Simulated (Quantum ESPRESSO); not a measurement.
# GdB2: parallel and opposed starts, part 2 of 3

Aim: find out which collinear order of GdB2 costs least.

Quantum ESPRESSO 7.5; PBE with U = 3.6 eV on Gd f (atomic projectors); plane waves with SSSP 1.3 efficiency PBE potentials, no spin-orbit coupling.

So far, largest spin moment in the atom's sphere (μB): step 2 (run 1, typed as ferro +) 7.05.

## (3) Start 2: antiferro q=(0,0,1/2) +−

This order needs a doubled cell of 6 atoms. The wavevector q is in fractions of the reciprocal vectors of the crystal's primitive cell, as the cells of these inputs are built from it; moments change sign between cells as cos(2π q·R).

File pw.in:

```
&CONTROL
  calculation = 'scf'
  prefix = 'pwscf'
  outdir = './tmp'
  pseudo_dir = './pseudo'
  disk_io = 'nowf'
/
&SYSTEM
  ibrav = 0
  celldm(1) = 8
  nat = 6
  ntyp = 3
  ecutwfc = 50
  ecutrho = 400
  nbnd = 34
  occupations = 'smearing'
  smearing = 'fd'
  degauss = 0.00734986
  nspin = 2
  starting_magnetization(1) = 0.3889
  starting_magnetization(2) = -0.3889
  starting_magnetization(3) = 0
/
&ELECTRONS
  conv_thr = 1.2d-08
  electron_maxstep = 150
  mixing_beta = 0.3
/
ATOMIC_SPECIES
Gd1   157.2500 Gd.paw.z_18.atompaw.wentzcovitch.v1.2.upf
Gd2   157.2500 Gd.paw.z_18.atompaw.wentzcovitch.v1.2.upf
B      10.8100 b_pbe_v1.4.uspp.F.UPF
CELL_PARAMETERS alat
   0.7830552628918    0.0000000000000    0.0000000000000
  -0.3915276314459    0.6781457502207    0.0000000000000
   0.0000000000000    0.0000000000000    1.8594905066318
ATOMIC_POSITIONS crystal
Gd1     0.0000000000    0.0000000000    0.0000000000
Gd2     0.0000000000    0.0000000000    0.5000000000
B       0.3333333333    0.6666666667    0.2500000000
B       0.3333333333    0.6666666667    0.7500000000
B       0.6666666667    0.3333333333    0.2500000000
B       0.6666666667    0.3333333333    0.7500000000
K_POINTS automatic
10 10 5 0 0 0
HUBBARD {atomic}
U Gd1-4f 3.6000
U Gd2-4f 3.6000
```

Command:

```bash
> OMP_NUM_THREADS=1 mpirun -n 4 pw.x -nk 4 -in pw.in > pw.out
```

The program printed:

```text
[banner, memory and clock lines left out]
Program PWSCF v.7.5 starts

     file Gd.paw.z_18.atompaw.wentzcovitch.v1.2.upf: wavefunction(s)  6S 0P 5D 0D 4F 0F renormalized
     file Gd.paw.z_18.atompaw.wentzcovitch.v1.2.upf: wavefunction(s)  6S 0P 5D 0D 4F 0F renormalized
     Message from routine setup:
     using ibrav=0 with symmetry is DISCOURAGED, use correct ibrav instead

     bravais-lattice index     =            0
     lattice parameter (alat)  =       8.0000  a.u.
     unit-cell volume          =     505.5678 (a.u.)^3
     number of atoms/cell      =            6
     number of atomic types    =            3
     number of electrons       =        48.00
     number of Kohn-Sham states=           34
     kinetic-energy cutoff     =      50.0000  Ry
     charge density cutoff     =     400.0000  Ry
     scf convergence threshold =      1.2E-08
     mixing beta               =       0.3000
     number of iterations used =            8  plain     mixing
     Exchange-correlation=  SLA  PW   PBX  PBC
                           (   1   4   3   4   0   0   0)
     Hubbard projectors: atomic
     Hubbard parameters of DFT+U (Dudarev formulation) in eV:
     U(Gd1-4f) =  3.6000
     U(Gd2-4f) =  3.6000

     Internal variables: lda_plus_u =T, lda_plus_u_kind = 0

     Internal variables: orbital_resolved =F, hub_pot_fix =F, apply_U = F

     celldm(1)=   8.000000  celldm(2)=   0.000000  celldm(3)=   0.000000
     celldm(4)=   0.000000  celldm(5)=   0.000000  celldm(6)=   0.000000

     crystal axes: (cart. coord. in units of alat)
               a(1) = (   0.783055   0.000000   0.000000 )
               a(2) = (  -0.391528   0.678146   0.000000 )
               a(3) = (   0.000000   0.000000   1.859491 )

     reciprocal axes: (cart. coord. in units 2 pi/alat)
               b(1) = (  1.277049  0.737305 -0.000000 )
               b(2) = (  0.000000  1.474609  0.000000 )
               b(3) = (  0.000000 -0.000000  0.537782 )

     PseudoPot. # 1 for Gd read from file:
     Gd.paw.z_18.atompaw.wentzcovitch.v1.2.upf
     Pseudo is Projector augmented-wave + core cor, Zval = 18.0

     PseudoPot. # 2 for Gd read from file:
     Gd.paw.z_18.atompaw.wentzcovitch.v1.2.upf
     Pseudo is Projector augmented-wave + core cor, Zval = 18.0

     PseudoPot. # 3 for B  read from file:
     b_pbe_v1.4.uspp.F.UPF
     Pseudo is Ultrasoft + core correction, Zval =  3.0

     atomic species   valence    mass     pseudopotential
     Gd1              18.00   157.25000     Gd( 1.00)
     Gd2              18.00   157.25000     Gd( 1.00)
     B                 3.00    10.81000     B ( 1.00)

     Starting magnetic structure
     atomic species   magnetization
     Gd1             0.389
     Gd2            -0.389
     B               0.000

     24 Sym. Ops., with inversion, found

   Cartesian axes

     site n.     atom                  positions (alat units)
         1        Gd1    tau(   1) = (   0.0000000   0.0000000   0.0000000  )
         2        Gd2    tau(   2) = (   0.0000000   0.0000000   0.9297453  )
         3        B      tau(   3) = (  -0.0000000   0.4520972   0.4648726  )
         4        B      tau(   4) = (  -0.0000000   0.4520972   1.3946179  )
         5        B      tau(   5) = (   0.3915276   0.2260486   0.4648726  )
         6        B      tau(   6) = (   0.3915276   0.2260486   1.3946179  )

     number of k points=    42  Fermi-Dirac smearing, width (Ry)=  0.0073
                       cart. coord. in units 2pi/alat
        k(    1) = (   0.0000000   0.0000000   0.0000000), wk =   0.0020000
        k(    2) = (   0.0000000   0.0000000   0.1075563), wk =   0.0040000
        k(    3) = (   0.0000000   0.0000000   0.2151127), wk =   0.0040000
        k(    4) = (   0.0000000   0.1474609   0.0000000), wk =   0.0120000
        k(    5) = (   0.0000000   0.1474609   0.1075563), wk =   0.0240000
        [... 37 further k-points ...]

     Dense  grid:    68243 G-vectors     FFT dimensions: (  40,  40,  96)

     Smooth grid:    24109 G-vectors     FFT dimensions: (  30,  30,  72)

     Generating pointlists ...
     new r_m :   0.2675 (alat units)  2.1399 (a.u.) for type    1
     new r_m :   0.2675 (alat units)  2.1399 (a.u.) for type    2
     new r_m :   0.1865 (alat units)  1.4919 (a.u.) for type    3

     Initial potential from superposition of free atoms

     starting charge      47.9885, renormalised to      48.0000

     STARTING HUBBARD OCCUPATIONS:

     =================== HUBBARD OCCUPATIONS ===================
     ------------------------ ATOM    1 ------------------------
     Tr[ns(  1)] (up, down, total) =   7.00000  0.00000  7.00000
     Atomic magnetic moment for atom   1 =   7.00000
     [... lines left out ...]
     ------------------------ ATOM    2 ------------------------
     Tr[ns(  2)] (up, down, total) =   0.00000  7.00000  7.00000
     Atomic magnetic moment for atom   2 =  -7.00000
     [... lines left out ...]
     Number of occupied Hubbard levels =   14.0000

     Atomic wfc used for Hubbard projectors are NOT orthogonalized

     Starting wfcs are   80 randomized atomic wfcs
     Checking if some PAW data can be deallocated...

     Self-consistent Calculation

     iteration #  1     ecut=    50.00 Ry     beta= 0.30
     Davidson diagonalization with overlap
     ethr =  1.00E-02,  avg # of iterations =  2.0

     =================== HUBBARD OCCUPATIONS ===================
     ------------------------ ATOM    1 ------------------------
     Tr[ns(  1)] (up, down, total) =   6.98459  0.04475  7.02934
     Atomic magnetic moment for atom   1 =   6.93984
     [... lines left out ...]
     ------------------------ ATOM    2 ------------------------
     Tr[ns(  2)] (up, down, total) =   0.04315  6.98153  7.02468
     Atomic magnetic moment for atom   2 =  -6.93838
     [... lines left out ...]
     Number of occupied Hubbard levels =   14.0540

     total energy              =   -1393.43509267 Ry
     estimated scf accuracy    <       0.87115997 Ry

     total magnetization       =     0.00 Bohr mag/cell
     absolute magnetization    =    14.89 Bohr mag/cell

     iteration #  2     ecut=    50.00 Ry     beta= 0.30
     Davidson diagonalization with overlap
     ethr =  1.81E-03,  avg # of iterations =  2.0

     total energy              =   -1393.66094424 Ry
     estimated scf accuracy    <       0.28713279 Ry

     total magnetization       =     0.01 Bohr mag/cell
     absolute magnetization    =    15.00 Bohr mag/cell

     [... further iterations left out ...]

     iteration # 13     ecut=    50.00 Ry     beta= 0.30
     Davidson diagonalization with overlap
     ethr =  4.51E-10,  avg # of iterations =  5.2

     total energy              =   -1393.76157956 Ry
     estimated scf accuracy    <       0.00000001 Ry

     total magnetization       =    -0.00 Bohr mag/cell
     absolute magnetization    =    14.53 Bohr mag/cell

     iteration # 14     ecut=    50.00 Ry     beta= 0.30
     Davidson diagonalization with overlap
     ethr =  2.91E-11,  avg # of iterations =  4.4

     Magnetic moment per site  (integrated on atomic sphere of radius R)
     atom   1 (R=0.267)  charge= 15.1736  magn=  7.0144
     atom   2 (R=0.267)  charge= 15.1736  magn= -7.0144
     atom   3 (R=0.186)  charge=  1.5403  magn= -0.0000
     atom   4 (R=0.186)  charge=  1.5403  magn= -0.0000
     atom   5 (R=0.186)  charge=  1.5403  magn= -0.0000
     atom   6 (R=0.186)  charge=  1.5403  magn= -0.0000

     End of self-consistent calculation

     =================== HUBBARD OCCUPATIONS ===================
     ------------------------ ATOM    1 ------------------------
     Tr[ns(  1)] (up, down, total) =   7.00431  0.05497  7.05928
     Atomic magnetic moment for atom   1 =   6.94933
     [... lines left out ...]
     ------------------------ ATOM    2 ------------------------
     Tr[ns(  2)] (up, down, total) =   0.05497  7.00431  7.05928
     Atomic magnetic moment for atom   2 =  -6.94933
     [... lines left out ...]
     Number of occupied Hubbard levels =   14.1186

     [... lines left out ...]
     the Fermi energy is    14.1488 ev

!    total energy              =   -1393.76157958 Ry
     estimated scf accuracy    <          9.8E-10 Ry
     smearing contrib. (-TS)   =      -0.00610348 Ry
     internal energy E=F+TS    =   -1393.75547610 Ry

     The total energy is F=E-TS. E is the sum of the following terms:
     one-electron contribution =    -163.97986554 Ry
     hartree contribution      =     119.28679183 Ry
     xc contribution           =     -59.24269877 Ry
     ewald contribution        =    -358.51578778 Ry
     Hubbard energy            =       0.01327740 Ry
     one-center paw contrib.   =    -931.31719323 Ry

     total magnetization       =    -0.00 Bohr mag/cell
     absolute magnetization    =    14.53 Bohr mag/cell

     convergence has been achieved in  14 iterations
```

Elapsed: 2.4 min, on 4 MPI ranks of Intel Xeon Platinum 8259CL at 2.50GHz (Skylake/Cascade Lake), shared host; peak memory 1.2 GiB; 9.6 min of CPU time.

Spin moment in the atom's sphere by atom:

```csv
atom,spin moment in the atom's sphere (μB)
Gd1,7.01
Gd2,-7.01
B3,0.00
B4,0.00
B5,0.00
B6,0.00
```

Numbers from this step:

| Quantity | Value |
| --- | --- |
| smearing term TS | 0.08304 eV |
| magnetization | 0 μB |
| absolute magnetization | 14.53 μB |
| final state | antiferromagnetic |

Spin density in the ac plane at fractional y = 0.000, with atoms of Gd within 0.2 Å of it.

Ten even steps from '_' (-10 e/Å³) to '@' (10 e/Å³), each cell a mean:
```
@@%%**++++++++++++++++++##%%
****++++++++++++++++++++++**
++++++++++++++++++++++++++++
++++++++++++======++++++++++
++++++++++==========++++++++
++++++++============++++++++
========++++++++++++========
==========++++++++++========
============================
============================
::::====================--::
__..--==================::__
__..--==================::..
----======================--
============================
============++++++==========
==========++++++++++========
========++++++++++++========
++++++++============++++++++
++++++++++==========++++++++
++++++++++++++++++++++++++++
++++++++++++++++++++++++++++
####++++++++++++++++++++**##
@@%%**++++++++++++++++++##@@
```
Columns run along a (3.3 Å), rows up along c (7.9 Å). Atoms in or near the plane, at fractional coordinates: Gd at (0.00, 0.00), Gd at (0.00, 0.50).

Valence density in the ac plane at fractional y = 0.000, with atoms of Gd within 0.2 Å of it. It is the smooth field of the valence electrons, not physical close to the nuclei.

Ten even steps from '0' (0 e/Å³) to '9' (13 e/Å³), each cell a mean:
```
87410000000257
43100000000123
00000000000000
00000000000000
00000000000000
00000000000000
00000000000000
00000000000000
00000000000000
21000000000011
65310000000135
98420000000268
87410000000257
43100000000123
00000000000000
00000000000000
00000000000000
00000000000000
00000000000000
00000000000000
00000000000000
21000000000011
65310000000135
98420000000268
```
Columns run along a (3.3 Å), rows up along c (7.9 Å). Atoms in or near the plane, at fractional coordinates: Gd at (0.00, 0.00), Gd at (0.00, 0.50).

## (4) Run 3 (antiferro q=(0,1/2,1/2) +−)

The cell is doubled to 6 atoms to hold this order.

pw.in, as its differences from that of step 3:

```diff
@@ -34,13 +34,13 @@
    0.7830552628918    0.0000000000000    0.0000000000000
-  -0.3915276314459    0.6781457502207    0.0000000000000
-   0.0000000000000    0.0000000000000    1.8594905066318
+  -0.7830552628918    1.3562915004414    0.0000000000000
+  -0.3915276314459    0.6781457502207    0.9297452533159
 ATOMIC_POSITIONS crystal
 Gd1     0.0000000000    0.0000000000    0.0000000000
-Gd2     0.0000000000    0.0000000000    0.5000000000
-B       0.3333333333    0.6666666667    0.2500000000
-B       0.3333333333    0.6666666667    0.7500000000
-B       0.6666666667    0.3333333333    0.2500000000
-B       0.6666666667    0.3333333333    0.7500000000
+Gd2     0.0000000000    0.5000000000    0.0000000000
+B       0.3333333333    0.0833333333    0.5000000000
+B       0.3333333333    0.5833333333    0.5000000000
+B       0.6666666667    0.9166666666    0.5000000000
+B       0.6666666667    0.4166666666    0.5000000000
 K_POINTS automatic
-10 10 5 0 0 0
+10 5 10 0 0 0
 HUBBARD {atomic}
```

The program printed:

```text
     [... lines left out ...]
Program PWSCF v.7.5 starts
     [... lines left out ...]
     number of atoms/cell      =            6
     [... lines left out ...]
     number of electrons       =        48.00
     number of Kohn-Sham states=           34
     kinetic-energy cutoff     =      50.0000  Ry
     charge density cutoff     =     400.0000  Ry
     scf convergence threshold =      1.2E-08
     [... lines left out ...]
      8 Sym. Ops., with inversion, found
     [... lines left out ...]
     number of k points=    93  Fermi-Dirac smearing, width (Ry)=  0.0073
     [... lines left out ...]
     iteration # 14     ecut=    50.00 Ry     beta= 0.30
     [... lines left out ...]
     Magnetic moment per site  (integrated on atomic sphere of radius R)
     atom   1 (R=0.267)  charge= 15.1748  magn=  6.9978
     atom   2 (R=0.267)  charge= 15.1748  magn= -6.9978
     atom   3 (R=0.186)  charge=  1.5398  magn=  0.0000
     atom   4 (R=0.186)  charge=  1.5398  magn= -0.0000
     atom   5 (R=0.186)  charge=  1.5398  magn=  0.0000
     atom   6 (R=0.186)  charge=  1.5398  magn= -0.0000
     [... lines left out ...]
     Tr[ns(  1)] (up, down, total) =   7.00368  0.05662  7.06029
     [... lines left out ...]
     Tr[ns(  2)] (up, down, total) =   0.05662  7.00368  7.06029
     [... lines left out ...]
     the Fermi energy is    14.1192 ev
!    total energy              =   -1393.76111369 Ry
     estimated scf accuracy    <          7.9E-09 Ry
     smearing contrib. (-TS)   =      -0.00634043 Ry
     [... lines left out ...]
     total magnetization       =     0.00 Bohr mag/cell
     absolute magnetization    =    14.40 Bohr mag/cell
     convergence has been achieved in  14 iterations
```

Elapsed: 4.3 min, on 4 MPI ranks; peak memory 1.5 GiB.

Spin moment in the atom's sphere by atom:

```csv
atom,spin moment in the atom's sphere (μB)
Gd1,7.00
Gd2,-7.00
B3,0.00
B4,0.00
B5,0.00
B6,0.00
```

Numbers from this step:

```
smearing term TS       : 0.08627 eV
magnetization          : 0 μB
absolute magnetization : 14.40 μB
final state            : antiferromagnetic
```

(Continued in part 3 of 3.)

[Logs and program files are shortened in this print: banners, set-up blocks, solver, clock and traceback lines can be left out without a mark of their own.]

[Logs are printed without paths, hosts, clocks, repeated set-up lines and the standing remarks that a program may print on its own settings, such as how far it seeks lower states.]

[Hosts, paths, dates, database ids (printed as entryN), source tags and the programs' standing remarks are cut or masked in the printed files.]

[Where a cell is said to come from a database of computed structures, the database is the Materials Project.]
